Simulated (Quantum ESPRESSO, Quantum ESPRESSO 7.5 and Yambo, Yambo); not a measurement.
# BN (P6_3/mmc): G0W0 on several meshes in Yambo

Aim: the GW shift of BN (P6_3/mmc) against the k mesh.

Calculated with Quantum ESPRESSO 7.5 and Yambo 5.3.0; PBE and many-body steps on it, plane waves.

## Step 1: The structure

Symmetry: P6_3/mmc, No. 194, hexagonal system. Conventional cell: a = 2.504 Å, b = 2.504 Å, c = 6.661 Å, α = 90.00°, β = 90.00°, γ = 120.00°. B has 3 N at 1.45 Å nearest. N has 3 B at 1.45 Å nearest. Farther neighbours and most contacts between anions are not listed.

The cell and positions come from the Crystallography Open Database and are kept as given unless a step says otherwise.

## Step 2: Empty states on the mesh, 3×3×1 mesh, 115 bands

This step: Quantum ESPRESSO 7.5; DFT, PBE, plane waves, norm-conserving pseudopotentials.

The sums over transitions need many empty states on a uniform mesh; this step solves for them.

File pw.in:

```
&control
  calculation = 'nscf'
  prefix = 'x'
  outdir = 'o'
  pseudo_dir = 'pseudo'
/
&system
  ibrav = 0
  nat = 4
  ntyp = 2
  ecutwfc = 72.0
  nbnd = 115
  force_symmorphic = .true.
/
&electrons
  conv_thr = 1e-9
  electron_maxstep = 80
  diago_full_acc = .true.
  diago_thr_init = 5e-6
/
ATOMIC_SPECIES
  B 10.81 B.upf
  N 14.007 N.upf
CELL_PARAMETERS angstrom
  2.5039900000 0.0000000000 0.0000000000
  -1.2519950000 2.1685189508 0.0000000000
  0.0000000000 0.0000000000 6.6612000000
ATOMIC_POSITIONS crystal
  B 0.3333333333 0.6666666667 0.2500000000
  B 0.6666666667 0.3333333333 0.7500000000
  N 0.3333333333 0.6666666667 0.7500000000
  N 0.6666666667 0.3333333333 0.2500000000
K_POINTS automatic
  3 3 1 0 0 0
```

Command:

```console
$ OMP_NUM_THREADS=1 mpirun -n 4 pw.x -nk 4 -in pw.in > pw.out
```

Output:

```text
Program PWSCF v.7.5 starts

     This program is part of the open-source Quantum ESPRESSO suite
     for quantum simulation of materials; please cite
         "P. Giannozzi et al., J. Phys.:Condens. Matter 21 395502 (2009);
         "P. Giannozzi et al., J. Phys.:Condens. Matter 29 465901 (2017);
         "P. Giannozzi et al., J. Chem. Phys. 152 154105 (2020);
     in publications or presentations arising from this work. More details at

     Atomic positions and unit cell read from directory:
     o/x.save/

     Message from routine setup:
[...]
[... 3 further rows ...]
[...]
114.2414 114.5604 114.5813

          k = 0.3333 0.5774 0.0000 (  2508 PWs)   bands (ev):

[...]
81.9439  81.9439  83.1415  83.1415  84.0955  85.3900  86.1222  86.1222
     [... 3 further rows ...]
   108.4249 108.7538 108.7793 108.7793 110.9315 112.2040 112.2040 112.8138
   116.0489 116.0489 117.8822

     highest occupied, lowest unoccupied level (ev):     4.6218    9.5757

     XML data file, pseudopotentials, collected wavefunctions

=------------------------------------------------------------------------------=
   JOB DONE.
=------------------------------------------------------------------------------=
```

It took 2.9 s on 4 MPI ranks of Arm Neoverse V1, shared host; peak memory 0.23 GiB.

Numbers from this step:

```yaml
gap: 4.954 eV
k_of_the_valence_top: 0.3333, 0.3333, 0
k_of_the_conduction_bottom: 0.3333, 0.3333, 0
least_direct_gap: 4.954 eV
k_points_computed: 3
lowest_point_of_the_top_converged_band_above_the_valence_top: 109.2090 eV
```

On this mesh the gap is 4.954 eV.

The density comes from a self-consistent run that is not shown.

## Step 3: Conversion and set-up

This step: Yambo 5.3.0; conversion and set-up on PBE, plane waves, norm-conserving pseudopotentials.

The states are converted to the many-body program's format and the q mesh is built.

Command:

```console
$ (cd o/x.save; p2y > p2y.log; mv SAVE ../..); yambo > setup.log
```

Output:

```text
 Yambo, version 5.3.0

 [02] CORE Variables Setup
 =========================

  [02.01] Unit cells
  ==================

  Cell kind             :  HCP
  Atoms in the cell     :  B  N
  number of B  atoms    :  2
  number of N  atoms    :  2

  List of atomic masses
  Mass of B     :  10.81000
  Mass of N     :  14.00700

  List of atomic coordinates    : [cc]
  B1       : -0.23659E-09   2.7319       3.1470      order 1
  B2       :  2.365928  1.365969  9.440883  order 2
  N1       : -0.23659E-09   2.7319       9.4409      order 3
[...]
0.000000  0.000000  0.000000  0.000000  0.000000  0.000000  0.000000  0.000000

 [03] Transferred momenta grid and indexing
 ==========================================

 IBZ Q-points                                      :  3
 BZ  Q-points                                      :   9

 K/Q-points units:
 rlu = crystal or reduced units; cc = cartesian coordinates; iku = interal k-units

 Q [1]          [rlu]:  0.000000  0.000000  0.000000
 Q [2]          [rlu]:  0.90491E-17  0.33333       0.0000
 Q [3]          [rlu]:  0.333333  0.333333  0.000000

  [03.01] X indexes
  =================

   [03.01.01] Sigma indexes
   ========================

 [06] Game Over & Game summary
```

## Step 4: 3×3×1

G0W0 replaces the xc potential by the self-energy, built once from these orbitals. Only a window of levels is corrected, while the sums run over the empty bands that the input names.

This step: G0W0 on PBE, plane waves, norm-conserving pseudopotentials.

File gw13.in:

```
HF_and_locXC
gw0
dyson
ppa
em1d
rim_cut
RandQpts= 1000000
RandGvec= 1 RL
EXXRLvcs= 72 Ry
VXCRLvcs= 288 Ry
Chimod= "HARTREE"
% BndsRnXp
 1 | 115 |
%
NGsBlkXp= 15.5 Ry
% LongDrXp
 1 | 1 | 1 |
%
% GbndRnge
 1 | 115 |
%
DysSolver= "n"
ExtendOut
PPAPntXp= 27.21138 eV
% QPkrange
 3 | 3 | 7 | 10 |
 1 | 1 | 7 | 10 |
%
```

Command:

```console
$ OMP_NUM_THREADS=1 mpirun -n 4 yambo -F gw13.in -J gw13 -C gw13 > gw13.log
```

Output:

```text
 Yambo, version 5.3.0

 [02] CORE Variables Setup
 =========================

  [... cell, symmetries and grids as in the set-up ...]

  [02.05] Energies & Occupations
  ==============================

  [X] === General ===
  [X] Electronic Temperature                        :  0.000000  0.000000 [eV K]
  [X] Bosonic    Temperature                        :  0.000000  0.000000 [eV K]
  [X] Finite Temperature mode                       : no
  [X] El. density                                   :  0.44236E+24 [cm-3]
  [X] Fermi Level                                   :  4.621798 [eV]

  [X] === Gaps and Widths ===
  [X] Conduction Band Min                           :  4.953946 [eV]
  [X] Valence Band Max                              :  0.000000 [eV]
  [X] Filled Bands                                  :   8
  [X] Empty Bands                                   :    9  115
  [X] Direct Gap                                    :  4.953946 [eV]
  [X] Direct Gap localized at k                     :  3
  [X] Indirect Gap                                  :  4.953946 [eV]
  [X] Indirect Gap between kpts                     :  3  3
  [X] Last valence band width                       :  1.615517 [eV]
  [X] 1st conduction band width                     :  2.041832 [eV]

 [03] Transferred momenta grid and indexing
 ==========================================

 IBZ Q-points                                      :  3
 BZ  Q-points                                      :   9

 K/Q-points units:
 rlu = crystal or reduced units; cc = cartesian coordinates; iku = interal k-units

 Q [1]          [rlu]:  0.000000  0.000000  0.000000
 Q [2]          [rlu]:  0.90491E-17  0.33333       0.0000
 Q [3]          [rlu]:  0.333333  0.333333  0.000000

 [04] Coloumb potential Random Integration (RIM)
 ===============================================

  [04.01] RIM initialization
  ==========================

  * Diagonal components only detected *

  8 x (sBL volume)        :  0.903321 [a.u.]
  sBZ random points       :  1000000
  Points outside the sBZ  :   7981908
  RL volume               :  1.016236 [a.u.]
  Integrated volume       :  1.018540 [a.u.]

  [04.02] RIM integrals
  =====================

  Gamma point sphere radius             :  0.175347 [a.u.]
  Points outside the sphere             :   800056
  [Int_sBZ(q=0) 1/q^2]*(Vol_sBZ)^(-1/3) =:  7.718302
                                 should be <:  7.795600

  Summary of Coulomb integrals for non-metallic bands |Q|[au] RIM/Bare

  Q [1] 0.100000E-4 0.990084 * Q [2] 0.511089 1.053879
  Q [3] 0.885232 1.021893

 [05] Dipoles
 ============

  [05.01] Setup: observables and procedures
  =========================================

 [06] Dynamic Dielectric Matrix (PPA)
 ====================================

 [WR./gw13//ndb.pp]--------------------------------------------------------------
  Brillouin Zone Q/K grids (IBZ/BZ)                :   3   9   3   9
  RL vectors                                       :   3355 [WF]
  Coulomb cutoff potential                         : none
  Electronic Temperature                           :  0.000000 [K]
  Bosonic    Temperature                           :  0.000000 [K]
  PPA    diel. fun.  energies                      : Perdew, Burke & Ernzerhof(X)+Perdew, Burke & Ernzerhof(C)
  wavefunctions                                    : Perdew, Burke & Ernzerhof(X)+Perdew, Burke & Ernzerhof(C)
  Global Gauge                                     : length
  X matrix size                                    :  251
  X band range                                     :    1  115
  X e/h energy range                               : -1.000000 -1.000000 [eV]
  X Time ordering                                  : R
  X Hxc Kernel                                     : HARTREE
  X Drude frequency                                :  0.000000  0.000000
  X poles                                          :  100.0000 [o/o]
  RL vectors in the sum                            :   3355
  [r,Vnl] included                                 : yes
  Field direction                                  :  0.577350E-5  0.577350E-5  0.577350E-5
  BZ energy Double Grid                            : no
  BZ energy DbGd points                            : 0
  BZ Q point size factor                           : -1.000000
  X Optical Averaged directions                    : none

 [07] Local Exchange-Correlation + Non-Local Fock
 ================================================

 [VXC] Plane waves :  20149
 [EXS] Plane waves :  2483

 QP @ state[ 1 ] K range:  1  1
 QP @ state[ 1 ] b range:   7  10
 QP @ state[ 2 ] K range:  3  3
 QP @ state[ 2 ] b range:   7  10

 [xc] Functional : Perdew, Burke & Ernzerhof(X)+Perdew, Burke & Ernzerhof(C)
 [xc] LIBXC used to calculate xc functional
  PP Number of Atomic Species                      :  2
  NLCC RL compoments                               :  20149
  PP Number of Atomic Species                      :  2
  NLCC RL compoments                               :  20149

 [xc] E_xc :  -7.405003 [Ha]
      E_xc :  -14.81001 [Ry]

  Local XC kind (lXC) : Perdew, Burke & Ernzerhof(X)+Perdew, Burke & Ernzerhof(C)
  Non-Local XC kind (nlXC) : Hartree-Fock

  Corrections @ K [1] :  [eV]
 <7|nlXC|7> = -22.61014 -0.97121E-17 <7|lXC|7> = -18.45144  0.000000
 <8|nlXC|8> = -22.60950 -0.15739E-16 <8|lXC|8> = -18.45144  0.000000
 <9|nlXC|9> = -4.131240  0.20521E-17 <9|lXC|9> = -8.546204  0.000000
 <10|nlXC|10> = -7.161647 -0.50377E-17 <10|lXC|10> = -13.64881  0.18882E-15

  Corrections @ K [3] :  [eV]
 <7|nlXC|7> = -19.58408  0.22086E-17 <7|lXC|7> = -16.39496 -0.18882E-15
 <8|nlXC|8> = -19.58397 -0.89301E-17 <8|lXC|8> = -16.39496 -0.47204E-16
 <9|nlXC|9> = -5.700976  0.49039E-17 <9|lXC|9> = -11.35310 -0.28323E-15
 <10|nlXC|10> = -5.701772 -0.15521E-17 <10|lXC|10> = -11.35310  0.000000

  [07.01] Hartree-Fock occupations report
  =======================================

  [Hartree-Fock] === General ===
  [Hartree-Fock] Electronic Temperature             :  0.000000  0.000000 [eV K]
  [Hartree-Fock] Bosonic    Temperature             :  0.000000  0.000000 [eV K]
  [Hartree-Fock] Finite Temperature mode            : no
  [Hartree-Fock] El. density                        :  0.44236E+24 [cm-3]
  [Hartree-Fock] Fermi Level                        :  4.621798 [eV]

  [Hartree-Fock] === Gaps and Widths ===
  [Hartree-Fock] Conduction Band Min                :  6.995778 [eV]
  [Hartree-Fock] Valence Band Max                   : -1.615517 [eV]
  [Hartree-Fock] Filled Bands                       :   8
  [Hartree-Fock] Empty Bands                        :    9  115
  [Hartree-Fock] Direct Gap                         :  8.611295 [eV]
  [Hartree-Fock] Direct Gap localized at k          :  2
  [Hartree-Fock] Indirect Gap                       :  8.611295 [eV]
  [Hartree-Fock] Indirect Gap between kpts          :  2  2
  [Hartree-Fock] Last valence band width            :  3.771928 [eV]
  [Hartree-Fock] 1st conduction band width          :  3.610291 [eV]

 [08] Dyson equation: Newton solver
 ==================================

  [08.01] G0W0 (W PPA)
  ====================

  [  GW  ] Bands range     :    1  115
  [GW/PPA] G damping       :  0.100000 [eV]

  QP @ state[ 1 ] K range:  1  1
  QP @ state[ 1 ] b range:   7  10
  QP @ state[ 2 ] K range:  3  3
  QP @ state[ 2 ] b range:   7  10

   Sc/G bands                                       :    1  115
   Sc/G damping                                     :  0.100000 ev
   Sc bands terminator                              : no
   Sx RL components                                 :  2483

   QP @ state[ 1 ] K range                          :  1  1
   QP @ state[ 1 ] b range                          :   7  10
   QP @ state[ 2 ] K range                          :  3  3
   QP @ state[ 2 ] b range                          :   7  10
   GF energies kind                                 : Perdew, Burke & Ernzerhof(X)+Perdew, Burke & Ernzerhof(C)
   GF WF`s kind                                     : Perdew, Burke & Ernzerhof(X)+Perdew, Burke & Ernzerhof(C)
   Xs energies kind                                 : Perdew, Burke & Ernzerhof(X)+Perdew, Burke & Ernzerhof(C)
   Xs WF`s kind                                     : Perdew, Burke & Ernzerhof(X)+Perdew, Burke & Ernzerhof(C)

 [11] Game Over & Game summary
```

This step gave:

| Property | Result |
| --- | --- |
| G0W0 gap on the points computed | 6.239 eV |
| starting gap on the mesh | 4.954 eV |
| k of the valence top | 0.3333, 0.3333, 0 |
| k of the conduction bottom | 0, 0, 0 |
| least direct G0W0 gap on the computed points | 6.480 eV |
| Z at the valence top | 0.8070 |
| Z at the conduction bottom | 0.8524 |

The gap on the mesh goes from 4.95 eV to 6.24 eV, a correction of +1.29 eV.

## Step 5: Empty states on the mesh, 3×3×2 mesh, 115 bands

This step: Quantum ESPRESSO 7.5; DFT, PBE, plane waves, norm-conserving pseudopotentials.

pw.in, as its differences from that of step 2:

```diff
@@ -33,2 +33,2 @@
 K_POINTS automatic
-  3 3 1 0 0 0
+  3 3 2 0 0 0
```

Command:

```console
$ OMP_NUM_THREADS=1 mpirun -n 4 pw.x -nk 4 -in pw.in > pw.out
```

Output:

```text
[banner, memory and clock lines left out]
Program PWSCF v.7.5 starts

     Atomic positions and unit cell read from directory:
     o/x.save/

     Message from routine setup:
     using ibrav=0 with symmetry is DISCOURAGED, use correct ibrav instead

     G-vector sticks info

     bravais-lattice index     =            0
     lattice parameter (alat)  =       4.7319  a.u.
     unit-cell volume          =     244.0871 (a.u.)^3
     number of atoms/cell      =            4
     number of atomic types    =            2
     number of electrons       =        16.00
[...]
k = 0.0000 0.0000-0.1880 (  2518 PWs)   bands (ev):

[...]
[... 3 further rows ...]
[...]
112.9286 112.9286 114.5680

          k = 0.0000 0.3849 0.0000 (  2521 PWs)   bands (ev):

[...]
82.2081  84.2430  85.1758  86.0117  86.3062  86.6504  87.2445  87.2448
     [... 3 further rows ...]
   108.9077 109.9536 110.4169 110.9338 112.2573 112.4284 112.6964 113.4608
   114.2414 114.5604 114.5813

          k = 0.0000 0.3849-0.1880 (  2508 PWs)   bands (ev):

     [... further k-points ...]

     highest occupied, lowest unoccupied level (ev):     4.6985    9.3681

     XML data file, pseudopotentials, collected wavefunctions
```

Elapsed: 4.8 s, on 4 MPI ranks; peak memory 0.26 GiB; 19 s of CPU time.

Numbers from this step:

```yaml
gap: 4.670 eV
k_of_the_valence_top: 0.3333, 0.3333, -0.5
k_of_the_conduction_bottom: 0.3333, 0.3333, -0.5
least_direct_gap: 4.670 eV
k_points_computed: 6
lowest_point_of_the_top_converged_band_above_the_valence_top: 107.8822 eV
```

On this mesh the gap is 4.670 eV.

## Step 6: Conversion and set-up

This step: Yambo 5.3.0; conversion and set-up on PBE, plane waves, norm-conserving pseudopotentials.

Command:

```console
$ (cd o/x.save; p2y > p2y.log; mv SAVE ../..); yambo > setup.log
```

Output:

```text
 Yambo, version 5.3.0

 [02] CORE Variables Setup
 =========================

  [02.01] Unit cells
  ==================

  Cell kind             :  HCP
  Atoms in the cell     :  B  N
  number of B  atoms    :  2
  number of N  atoms    :  2

  List of atomic masses
  Mass of B     :  10.81000
  Mass of N     :  14.00700

  List of atomic coordinates    : [cc]
  B1       : -0.23659E-09   2.7319       3.1470      order 1
  B2       :  2.365928  1.365969  9.440883  order 2
  N1       : -0.23659E-09   2.7319       9.4409      order 3
[...]
IBZ Q-points                                      :   6
 BZ  Q-points                                      :  18

 K/Q-points units:
 rlu = crystal or reduced units; cc = cartesian coordinates; iku = interal k-units

 Q [1]          [rlu]:  0.000000  0.000000  0.000000
 Q [2]          [rlu]:  0.000000  0.000000 -0.500000
 Q [3]          [rlu]:  0.90491E-17  0.33333       0.0000
 Q [4]          [rlu]:  0.90491E-17  0.33333     -0.50000
 Q [5]          [rlu]:  0.333333  0.333333  0.000000
 Q [6]          [rlu]:  0.333333  0.333333 -0.500000

  [03.01] X indexes
  =================

   [03.01.01] Sigma indexes
   ========================

 [06] Game Over & Game summary
```

(Continued in part 2 of 2.)

[Paths, hosts, dates, memory and timing lines, banners, echoed tables and standing remarks are left out of the program output.]

[Logs are printed without paths, hosts, clocks, repeated set-up lines and the standing remarks that a program may print on its own settings, such as how far it seeks lower states.]

[Runs of the session that timed out or met a known fault of the program may be left out.]

[Hosts, paths, dates, database ids (printed as entryN), source tags and the programs' standing remarks are cut or masked in the printed files.]
